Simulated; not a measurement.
# SnSe2 sheet: optical absorption, part 2 of 2

A sheet has no bulk dielectric constant, so the results for SnSe2 are given per area.

DFT, PBE, plane-wave PAW, default files, scalar-relativistic, independent-particle optical response without local fields.

So far: The starting structure; Relaxation.

## 3. Ground state and bands

The self-consistent density comes first; it also tells whether there is a gap, which decides the occupations and the need for a Drude term.

This step: DFT, PBE, plane-wave PAW, default files, scalar-relativistic, ground state.

The cell differs from the one that the last finished run ended in (c 29.911 → 18.190 Å).

Contents of input.yaml:

```yaml
crystal:
  lattice:
    - [3.865570654, 0.0, 0.0]
    - [-1.932785327, 3.3476823865, 0.0]
    - [0.0, 0.0, 18.19]
  atoms:
    - { symbol: Sn, position: [0.0, 0.0, 0.5] }
    - { symbol: Se, position: [0.3333333333, 0.6666666667, 0.4121880472] }
    - { symbol: Se, position: [0.6666666667, 0.3333333333, 0.5878119528] }
kpoints:
  mp_grid: { grid: [8, 8, 1] }
  band_path:
    path:
      - [0.0, 0.0, 0.0]
      - [0.5, 0.0, 0.0]
      - [0.33333333, 0.33333333, 0.0]
      - [0.0, 0.0, 0.0]
    npoints: 20
scf:
  occupations: { method: fermi_dirac, width: 0.05 }
  n_extra_bands: 7
hamiltonian:
  xc: pbe
  pseudopotentials: { kind: paw }
output:
  forces: true
  stress: true
  populations: true
  write_bands: true
  write_density: true
  write_potential: true
  elf: true
  volumetric_format: npy
```

The run is started by

```console
dft run input.yaml --threads 4 --pin off --max-ram 8192MiB --backend cpu --events-out ev --progress --plain --runs-dir out
```

Numbers of over 12 decimals in the logs are rounded to 6 here.

The log of the run:

```text
[...]
Crystal: 3 atoms, lattice volume = 235.391 Å³
Basis set: ecut = 420 eV, 4621 PW (Γ), exchange–correlation on 54×54×250 points (8 copies of the dense FFT grid, shifted against one another)
Bands: 30, of which v1, the nominal top of the filled ones, is band 23 counted from 1 (22 counted from 0)
Symmetry: 12 space group operations
[...]
k-points: 10 of 64
[...]
SCF iter   1: F=—  HF=-16963.382786 eV  |F-HF|=—  |Δ(HF+E_count)|=         —  Δρ=9.07e-4  dr2=4.81e-3  ethr=1.77e-3  ⟨swp⟩=7.2  Hψ=1436  notcnv=0  defer=3
[...]
SCF iter   6: F=-16963.384196 eV  HF=-16963.384196 eV  |F-HF|=3.93e-8  |Δ(HF+E_count)|=   1.94e-7  Δρ=4.79e-6  dr2=4.87e-8  ethr=2.17e-10  ⟨swp⟩=17.2  Hψ=2576  notcnv=0
SCF 1 converged in 6 iterations: F = -16963.384196 eV  dr2 = 4.87e-8
[...]
NSCF: frozen V_eff on 61 k-points
WARN: The input density's exchange-correlation potential varies sharply where the density is thin. Do not read a vacuum level from v_tot or v_xc, or from such a field of the output density. On a cell that repeats whose density bears no net charge and no dipole along the vacuum's axis use v_es (v_loc + v_h of the components); under efield.dipole_correction with no amplitude use v_es + v_field, which holds any external [...]
SCF converged after 6 iterations
Free energy (F): -16963.384196 eV
[...]
Internal energy: -16963.384142 eV  (E = F + TS)
E sigma→0 (E₀):  -16963.384169 eV
Entropy (-TS):   -0.000054 eV (-0.018 meV/atom)
Fermi energy:    -1.021107 eV
[...]
--- Forces (eV/Å), atoms counted from 1 ---
  atom   1  Sn     0.00000000    -0.00000000     0.00000000
  atom   2  Se     0.00000000    -0.00000000     0.01298795
  atom   3  Se    -0.00000000     0.00000000    -0.01298795
  max |Σ_I F_I| component: 2.37e-30 eV/Å
--- Stress (GPa, compression-positive) ---
        0.023418       0.000000       0.000000
        0.000000       0.023418       0.000000
       -0.000000       0.000000      -0.028248
  P = ⅓ Tr σ = 0.0062 GPa (0.062 kbar)
--- Band table (eV; the first three rows and the last of 10) ---
  k-point 0: bands = [... 19 lower, -1.8957, -1.8957, -1.5167, -1.5167, 0.0716, 1.6224, 3.1380, 3.1380, ... 3 higher]
  k-point 1: bands = [... 19 lower, -2.4356, -2.3221, -2.1944, -1.4334, 0.6682, 2.2872, 3.0820, 3.4653, ... 3 higher]
  k-point 2: bands = [... 19 lower, -3.2469, -2.9518, -2.2123, -1.5283, 0.3658, 2.6156, 4.0163, 4.0218, ... 3 higher]
  k-point 9: bands = [... 19 lower, -4.8000, -4.2776, -2.3420, -2.1080, 0.3277, 3.7031, 3.8866, 4.8531, ... 3 higher]
--- Löwdin populations: 3 sites ---
  site symbol       q [e]
     0     Sn     13.3553
     1     Se     16.2606
     2     Se     16.2606
  spilling = 0.002686 (of n_electrons = 46.000000)
```

Elapsed: 2.8 s, on 4 threads of Arm Neoverse V2, shared host; peak memory 0.55 GiB.

Reading the cycles: dr2 is the Hartree energy of the density residual (eV), the measure of convergence; HF is the Harris–Foulkes estimate of the energy, which meets the free energy F at convergence.

Read-outs, printed or worked out from the files:

| Property | Result |
| --- | --- |
| free energy | -16963.3842 eV |
| Fermi energy | -1.021 eV |
| gap by band count | 0.7803 eV |
| electrons | 46 |
| symmetry operations | 12 |
| gap on the path | 0.7803 eV |
| least direct gap on the path | 1.100 eV |

There is a gap, 0.78 eV on the path, so no carriers' term is needed. The cell is left with forces up to 0.01 eV/Å after its relaxation.

The electronic bands at the labelled points (eV, zero at the Fermi level; v1 is the highest filled band, c1 the lowest empty one):

| point | v4 | v3 | v2 | v1 | c1 | c2 | c3 | c4 |
| --- | --- | --- | --- | --- | --- | --- | --- | --- |
| Γ | -0.88 | -0.88 | -0.50 | -0.50 | 1.09 | 2.64 | 4.16 | 4.16 |
| halfway | -2.23 | -1.93 | -1.19 | -0.51 | 1.39 | 3.64 | 5.04 | 5.04 |
| M | -2.63 | -2.56 | -1.08 | -0.73 | 0.37 | 3.67 | 5.00 | 5.29 |
| halfway | -3.38 | -2.87 | -1.24 | -1.05 | 1.11 | 4.66 | 4.83 | 5.30 |
| K | -3.93 | -3.56 | -1.21 | -1.21 | 1.38 | 4.84 | 4.84 | 6.11 |
| halfway | -3.10 | -1.81 | -1.29 | -0.86 | 1.70 | 4.24 | 4.62 | 5.14 |
| Γ | -0.88 | -0.88 | -0.50 | -0.50 | 1.09 | 2.64 | 4.16 | 4.16 |

Electrostatic potential energy in the ca plane at fractional y = 0.000, with atoms of Sn within 0.2 Å of it. With pseudopotentials it is smooth inside the atoms' cores, unlike the true potential.

Values in units of 1e0 eV, 5 rows by 16 columns, each cell a mean:
```
 4.6  4.6  4.6  4.6  4.6  4.2  1.8 -7.4 -6.9  0.2  4.0  4.5  4.6  4.6  4.6  4.6
 4.6  4.6  4.6  4.6  4.6  3.9  0.6 -2.8 -3.6  0.1  3.5  4.5  4.6  4.6  4.6  4.6
 4.6  4.6  4.6  4.6  4.6  3.6 -1.6  0.3  0.7 -2.0  2.9  4.5  4.6  4.6  4.6  4.6
 4.6  4.6  4.6  4.6  4.6  4.0  1.3 -5.1 -6.4  0.7  3.7  4.5  4.6  4.6  4.6  4.6
 4.6  4.6  4.6  4.6  4.6  4.2  1.6 -6.2 -4.6 -0.2  4.1  4.5  4.6  4.6  4.6  4.6
```
Atoms in or near the plane, at fractional coordinates: Sn at (0.50, 0.00).

Valence density in the ca plane at fractional y = 0.000, with atoms of Sn within 0.2 Å of it. It is the smooth field of the valence electrons, not physical close to the nuclei.

Ten steps, logarithmic in the rise over the least value, from '0' (0 e/Å³) to '9' (13 e/Å³), each cell a mean:
```
00000000000000000012589731000000000000000000
00000000000000000112355421100000000000000000
00000000000000001122222222110000000000000000
00000000000000001222111122211000000000000000
00000000000000001222111122221000000000000000
00000000000000001222211122210000000000000000
00000000000000000112233321110000000000000000
00000000000000000012477531100000000000000000
00000000000000000012699741000000000000000000
```
Atoms in or near the plane, at fractional coordinates: Sn at (0.50, 0.00).

## 4. Spectrum

With the density converged, the vertical transitions are summed over the zone.

This step: DFT, PBE, plane-wave PAW, default files, scalar-relativistic, independent-particle optical response without local fields.

input.yaml, the sections that differ from step 3:

```yaml
kpoints:
  mp_grid: { grid: [8, 8, 1] }
scf:
  occupations: { method: fixed }
output:
  optics:
    e_range: [0, 20]
    de: 0.05
    sigma: 0.1
    nscf_kmesh: { grid: [15, 15, 1] }
    bands: { spectra_wanted_up_to: 20 }
# crystal, hamiltonian: as in step 3
```

The log of the run:

```text
[...]
Crystal: 3 atoms, lattice volume = 235.391 Å³
Basis set: ecut = 420 eV, 4621 PW (Γ)
Bands: 28, of which v1, the nominal top of the filled ones, is band 23 counted from 1 (22 counted from 0)
Symmetry: 12 space group operations
[...]
k-points: 10 of 64
[...]
SCF iter   1: F=—  HF=-16963.383290 eV  |F-HF|=—  |Δ(HF+E_count)|=         —  Δρ=8.68e-4  dr2=4.17e-3  ethr=1.77e-3  ⟨swp⟩=5.1  Hψ=1042  notcnv=0  defer=29
[...]
SCF iter   9: F=-16963.384278 eV  HF=-16963.384278 eV  |F-HF|=7.28e-12  |Δ(HF+E_count)|=  2.18e-11  Δρ=5.74e-8  dr2=7.44e-12  ethr=1.00e-12  ⟨swp⟩=13.6  Hψ=1345  notcnv=0
SCF 1 converged in 9 iterations: F = -16963.384278 eV  dr2 = 7.44e-12
[...]
output.optics: what the bands over the 96 summed would add to eps1, eps2 and the energy-loss function is held between a lower and an upper bound (5 Lanczos steps). eps1, eps2 and their loss function (loss_summed_bands) are given on every row as the summed bands alone make them. Along an axis, on a row where the two bounds hold the loss function to about 1 % of the greater of itself and 0.5 % of |1/eps|, its cell (loss_completed) is given, with the completed eps1 and eps2 that it is formed of (a cell that is left empty reads nan in the table and null in the record). The two bounds hold it so along every axis on all 401 rows up to 20.000 eV. [rest of the remark cut]
SCF converged after 9 iterations
Free energy (F): -16963.384278 eV
[...]
Internal energy: -16963.384278 eV  (E = F + TS)
E sigma→0 (E₀):  -16963.384278 eV
Fermi energy:    -1.433502 eV
[...]
--- Band table (eV; the first three rows and the last of 10) ---
  k-point 0: bands = [... 19 lower, -1.8958, -1.8958, -1.5168, -1.5168, 0.0716, 1.6223, 3.1380, 3.1380, ... 1 higher]
  k-point 1: bands = [... 19 lower, -2.4357, -2.3222, -2.1945, -1.4335, 0.6681, 2.2872, 3.0820, 3.4652, ... 1 higher]
  k-point 2: bands = [... 19 lower, -3.2470, -2.9519, -2.2124, -1.5284, 0.3657, 2.6156, 4.0162, 4.0217, ... 1 higher]
  k-point 9: bands = [... 19 lower, -4.8000, -4.2777, -2.3420, -2.1080, 0.3275, 3.7030, 3.8866, 4.8530, ... 1 higher]
```

Elapsed: 31 s, on 4 threads; peak memory 1.4 GiB; 2 min of CPU time.

This step gave:

```
static polarisability along x                         : 5.327 Å
onset (0.5 % absorbance, or the direct gap if higher) : 1.359 eV
strongest absorbance peak                             : 4.444 eV
peak absorbance                                       : 24.20 %
least direct gap on the mesh                          : 1.116 eV
bands summed                                          : 96
spectra valid up to                                   : 26.40 eV
program's estimate of the k-sum error in Im epsilon   : 0.05 %
electrons in the f-sum                                : 21.03
```

The absorbance of the free sheet, E ∥ x or y has structure finer than the step of the table below, so its rows give means over 0.5 eV, whole bins alone (the curve runs from 0 to 20 eV). Peaks (eV: height): 3.30: 21.6, 4.45: 24.2, 5.65: 17.1, 6.05: 17.2, 8.40: 13.1.

The absorbance of the free sheet, E ∥ x or y by photon energy; means over each step:

photon energy (eV), absorbance of the free sheet, E ∥ x or y (%) and a bar:
```
      0.5        0.0 
      1.0        0.1 
      1.5        0.9 #
      2.0        3.3 #####
      2.5        5.4 ########
      3.0       12.6 ###################
      3.5       14.4 ######################
      4.0       13.0 ####################
      4.5       19.7 ##############################
      5.0       14.6 ######################
      5.5       13.6 #####################
      6.0       14.8 #######################
      6.5        9.5 ##############
      7.0        5.8 #########
      7.5        4.9 ########
      8.0        8.8 #############
      8.5       12.0 ##################
      9.0        8.1 ############
      9.5        6.6 ##########
     10.0        4.7 #######
     10.5        4.4 #######
     11.0        5.9 #########
     11.5        5.1 ########
     12.0        4.2 ######
     12.5        4.1 ######
     13.0        3.6 ######
     13.5        3.7 ######
     14.0        2.9 ####
     14.5        2.6 ####
     15.0        2.6 ####
     15.5        2.0 ###
     16.0        1.6 ##
     16.5        1.6 ###
     17.0        2.1 ###
     17.5        1.6 ##
     18.0        1.5 ##
     18.5        1.3 ##
     19.0        1.2 ##
     19.5        1.4 ##
```

The Im polarisability per area, E ∥ x or y has structure finer than the step of the table below, so its rows give means over 0.5 eV, whole bins alone (the curve runs from 0 to 20 eV). Peaks (eV: height): 3.30: 13.4, 4.45: 11.6, 5.65: 5.79, 8.35: 2.85.

The Im polarisability per area, E ∥ x or y by photon energy; means over each step:

photon energy (eV), Im polarisability per area, E ∥ x or y (Å) and a bar:
```
      0.5        0.0 
      1.0        0.1 
      1.5        0.9 ###
      2.0        2.6 #########
      2.5        3.6 ############
      3.0        7.7 ##########################
      3.5        7.9 ###########################
      4.0        5.9 ####################
      4.5        8.8 ##############################
      5.0        5.5 ###################
      5.5        4.5 ################
      6.0        4.6 ################
      6.5        2.6 #########
      7.0        1.4 #####
      7.5        1.1 ####
      8.0        1.9 #######
      8.5        2.5 #########
      9.0        1.6 #####
      9.5        1.2 ####
     10.0        0.8 ###
     10.5        0.7 ##
     11.0        0.9 ###
     11.5        0.7 ##
     12.0        0.6 ##
     12.5        0.5 ##
     13.0        0.5 ##
     13.5        0.4 ##
     14.0        0.3 #
     14.5        0.3 #
     15.0        0.3 #
     15.5        0.2 #
     16.0        0.2 #
     16.5        0.2 #
     17.0        0.2 #
     17.5        0.1 
     18.0        0.1 
     18.5        0.1 
     19.0        0.1 
     19.5        0.1
```

Table of Re polarisability per area, E ∥ x or y by photon energy:

| photon energy (eV) | Re polarisability per area, E ∥ x or y (Å) |
| --- | --- |
| 0.0 | 5.33 |
| 0.5 | 5.47 |
| 1.0 | 6.05 |
| 1.5 | 7.01 |
| 2.0 | 7.89 |
| 2.5 | 6.64 |
| 3.0 | 9.38 |
| 3.5 | 0.0279 |
| 4.0 | 2.07 |
| 4.5 | -1.37 |
| 5.0 | -1.74 |
| 5.5 | -0.252 |
| 6.0 | -1.51 |
| 6.5 | -3.70 |
| 7.0 | -1.89 |
| 7.5 | -1.22 |
| 8.0 | -0.00246 |
| 8.5 | -1.58 |
| 9.0 | -1.66 |
| 9.5 | -1.69 |
| 10.0 | -1.39 |
| 10.5 | -0.965 |
| 11.0 | -1.05 |
| 11.5 | -1.16 |
| 12.0 | -0.953 |
| 12.5 | -0.919 |
| 13.0 | -0.827 |
| 13.5 | -0.876 |
| 14.0 | -0.758 |
| 14.5 | -0.681 |
| 15.0 | -0.650 |
| 15.5 | -0.634 |
| 16.0 | -0.565 |
| 16.5 | -0.480 |
| 17.0 | -0.465 |
| 17.5 | -0.452 |
| 18.0 | -0.413 |
| 18.5 | -0.388 |
| 19.0 | -0.342 |
| 19.5 | -0.323 |
| 20.0 | -0.321 |

## 5. Static response with local fields

Perturbation theory gives the static response with local fields and the functional's kernel, and it needs no empty bands.

This step: DFT, PBE, plane-wave PAW, default files, scalar-relativistic, static field response by perturbation theory with local fields.

input.yaml, the sections that differ from step 4:

```yaml
crystal:
  lattice:
    - [3.865570654, 0.0, 0.0]
    - [-1.932785327, 3.3476823865, 0.0]
    - [0.0, 0.0, 18.19]
  atoms:
    - { symbol: Sn, position: [0.0, 0.0, 0.5] }
    - { symbol: Se, position: [0.3333333333, 0.6666666667, 0.4121880472] }
    - { symbol: Se, position: [0.6666666667, 0.3333333333, 0.5878119528] }
  periodic: [true, true, false]
dielectric: {}
# kpoints, scf, hamiltonian: as in step 4
# output: removed
```

The log of the run:

```text
[...]
Warning: crystal.symmetry: narrowed to the stabiliser of the run's FFT grids — unitary ops 12 → 6. A dielectric: run reduces its k-points by its symmetry operations and, unless it solves one direction alone, fills in the field directions that it does not solve by them, which is exact only for operations that map its FFT grids onto themselves: under any other, a row that it fills in would bear another direction's share of the grids' error, or an atom's Born charges a like atom's. Excluded: 6 operations. The run can therefore solve more perturbations, solve them on more k-points, or both, and cost more. [rest of the remark cut]
[...]
Crystal: 3 atoms, lattice volume = 390.669 Å³
Basis set: ecut = 420 eV, 7673 PW (Γ), exchange–correlation on 54×54×432 points (8 copies of the dense FFT grid, shifted against one another)
Bands: 28, of which v1, the nominal top of the filled ones, is band 23 counted from 1 (22 counted from 0)
Symmetry: 12 space group operations
k-points: 21 of 64 (irreducible under 2 space group operations, time reversal used)
[...]
SCF iter   1: F=—  HF=-16963.386940 eV  |F-HF|=—  |Δ(HF+E_count)|=         —  Δρ=6.61e-4  dr2=4.04e-3  ethr=1.77e-3  ⟨swp⟩=7.1  Hψ=2494  notcnv=0  defer=60
[...]
SCF iter   8: F=-16963.384187 eV  HF=-16963.384187 eV  |F-HF|=8.73e-11  |Δ(HF+E_count)|=   9.68e-9  Δρ=6.36e-8  dr2=1.97e-11  ethr=1.00e-12  ⟨swp⟩=21.0  Hψ=3755  notcnv=0
SCF 1 converged in 8 iterations: F = -16963.384187 eV  dr2 = 1.97e-11
[...]
DFPT response loops at Γ: preconditioner auto → none (the input reference at scf.mixing.eps_inf says where Resta's filter doesn't serve); β = 0.50; Broyden in place of MSR1
── the response to a field inside a basis, on 12×12×1 k-points: an SCF that follows is theirs, and a resumed run solves both again ──
Bands: 24, of which v1, the nominal top of the filled ones, is band 23 counted from 1 (22 counted from 0)
k-points: 42 of 144 (irreducible under 2 space group operations, time reversal used)
[...]
Eigensolver: Dense (42 Hₖ)
SCF iter   1: F=—  HF=-16963.375483 eV  |F-HF|=—  |Δ(HF+E_count)|=         —  Δρ=6.48e-5  dr2=7.74e-6  ethr=1.00e-1
[...]
SCF iter   4: F=-16963.375487 eV  HF=-16963.375487 eV  |F-HF|=3.98e-8  |Δ(HF+E_count)|=   1.21e-7  Δρ=1.59e-6  dr2=1.17e-8  ethr=6.55e-10
SCF 1 converged in 4 iterations: F = -16963.375487 eV  dr2 = 1.17e-8
[...]
SCF converged after 8 iterations
Free energy (F): -16963.384187 eV
[...]
Internal energy: -16963.384187 eV  (E = F + TS)
E sigma→0 (E₀):  -16963.384187 eV
Fermi energy:    -6.036067 eV
[...]
--- Band table (eV; the first three rows and the last of 21) ---
  k-point 0: bands = [... 19 lower, -6.4983, -6.4983, -6.1194, -6.1194, -4.5310, -2.9803, -1.4646, -1.4646, ... 1 higher]
  k-point 1: bands = [... 19 lower, -7.0383, -6.9247, -6.7971, -6.0361, -3.9345, -2.3154, -1.5202 (-1.5202°), -1.1373, ... 1 higher]
  k-point 2: bands = [... 19 lower, -7.8495, -7.5544, -6.8149, -6.1310, -4.2369, -1.9870, -0.5866 (-0.5866°), -0.5809, ... 1 higher]
  k-point 20: bands = [... 19 lower, -9.2587, -8.3974, -7.1757, -6.5045, -4.1496, -1.2359, -0.5085, 0.0841, ... 1 higher]
  ° read free of the cell's end (the report's vacuum.weakly_bound_levels)
--- Dielectric response (ions clamped): 3 representative field directions + reference, inside a basis on a mesh of 144 k-points (Σ response iterations 15) ---
  ε∞ (high-frequency dielectric tensor):
        3.077537     0.000000     0.000000
       -0.000000     3.077537     0.000000
        0.000000     0.000000     1.175520
  α∞ (the layer's polarisability for a field applied outside it; Å, Gaussian; ε∞ is over the cell's 30.189 Å):
        4.991033     0.000000     0.000000
       -0.000000     4.991033     0.000000
        0.000000     0.000000     0.421667
  Born effective charges Z* (e; rows j = field, columns β = displacement):
    site 0:
         4.98112    0.00000    0.00000
        -0.00000    4.98112    0.00000
         0.00000    0.00000    0.28873
    site 1:
        -2.49056   -0.00000   -0.00000
         0.00000   -2.49056   -0.00000
        -0.00000   -0.00000   -0.14436
    site 2:
        -2.49056   -0.00000   -0.00000
         0.00000   -2.49056   -0.00000
        -0.00000   -0.00000   -0.14436
  Z* charge neutrality: 3.662e-3 e pre-enforcement
  solved inside a basis spanned on kpoints, on 12×12×1 k-points, its susceptibility summed on 14×14×1: ε∞ is read to err by 1.2e-2, Z* by 3.4e-2 e (field_mesh: kpoints solves on kpoints); Z* is corrected for what the basis lacks
```

Run time: 59 s. Hardware: 4 threads; peak memory 1.6 GiB.

This step gave:

```
static polarisability along x : 4.991 Å
```

Polarisability per area with local fields (Å):

```
4.99 0.00 0.00
0.00 4.99 0.00
0.00 0.00 0.42
```

Diagonal elements. Born, by row:

| atom | Z*xx (e) | Z*yy (e) | Z*zz (e) |
| --- | --- | --- | --- |
| Sn1 | 4.981 | 4.981 | 0.289 |
| Se2 | -2.491 | -2.491 | -0.144 |
| Se3 | -2.491 | -2.491 | -0.144 |

The principal values of the polarisability per area with local fields are 0.42, 4.99 and 4.99 Å.

## 6. Summary of results

- gap on the path: 0.780 eV
- least direct gap on the path: 1.10 eV
- static polarisability along x: 5.33 Å
- onset (0.5 % absorbance, or the direct gap if higher): 1.36 eV
- strongest absorbance peak: 4.44 eV
- peak absorbance: 24.2 %
- static polarisability along x (static response with local fields): 4.99 Å

What this shows: At this level (PBE, independent particles) the SnSe2 sheet has a static in-plane polarisability of 5.33 Å (4.99 Å with local fields) and absorbs 4.7 % of green light at normal incidence. The gap is indirect (0.78 eV), so absorption without phonons can begin only at the direct gap of 1.10 eV. In the base run the highest peak of the absorbance is 24.2 % of normally incident light, at 4.44 eV (E ∥ x, up to 20 eV). With local fields and the functional's kernel the static response is 4.99 against 5.33 for independent particles (-6 %). In the base spectrum excitons and phonon-assisted transitions are missing, and so are local fields; PBE gaps are as a rule too small, which pulls the onset down and the polarisability up. In the base run ε includes the program's bounded estimate of what the bands above those summed add. Spin-orbit coupling is left out although heavy atoms are present. In the base run the cell is 18.2 Å high, and the in-plane polarisability is (ε − 1) times that height over 4π; a run in another cell uses its own height.

[Logs are printed without paths, hosts, clocks, repeated set-up lines and the standing remarks that a program may print on its own settings, such as how far it seeks lower states.]

[Hosts, paths, dates, database ids (printed as entryN), source tags and the programs' standing remarks are cut or masked in the printed files.]
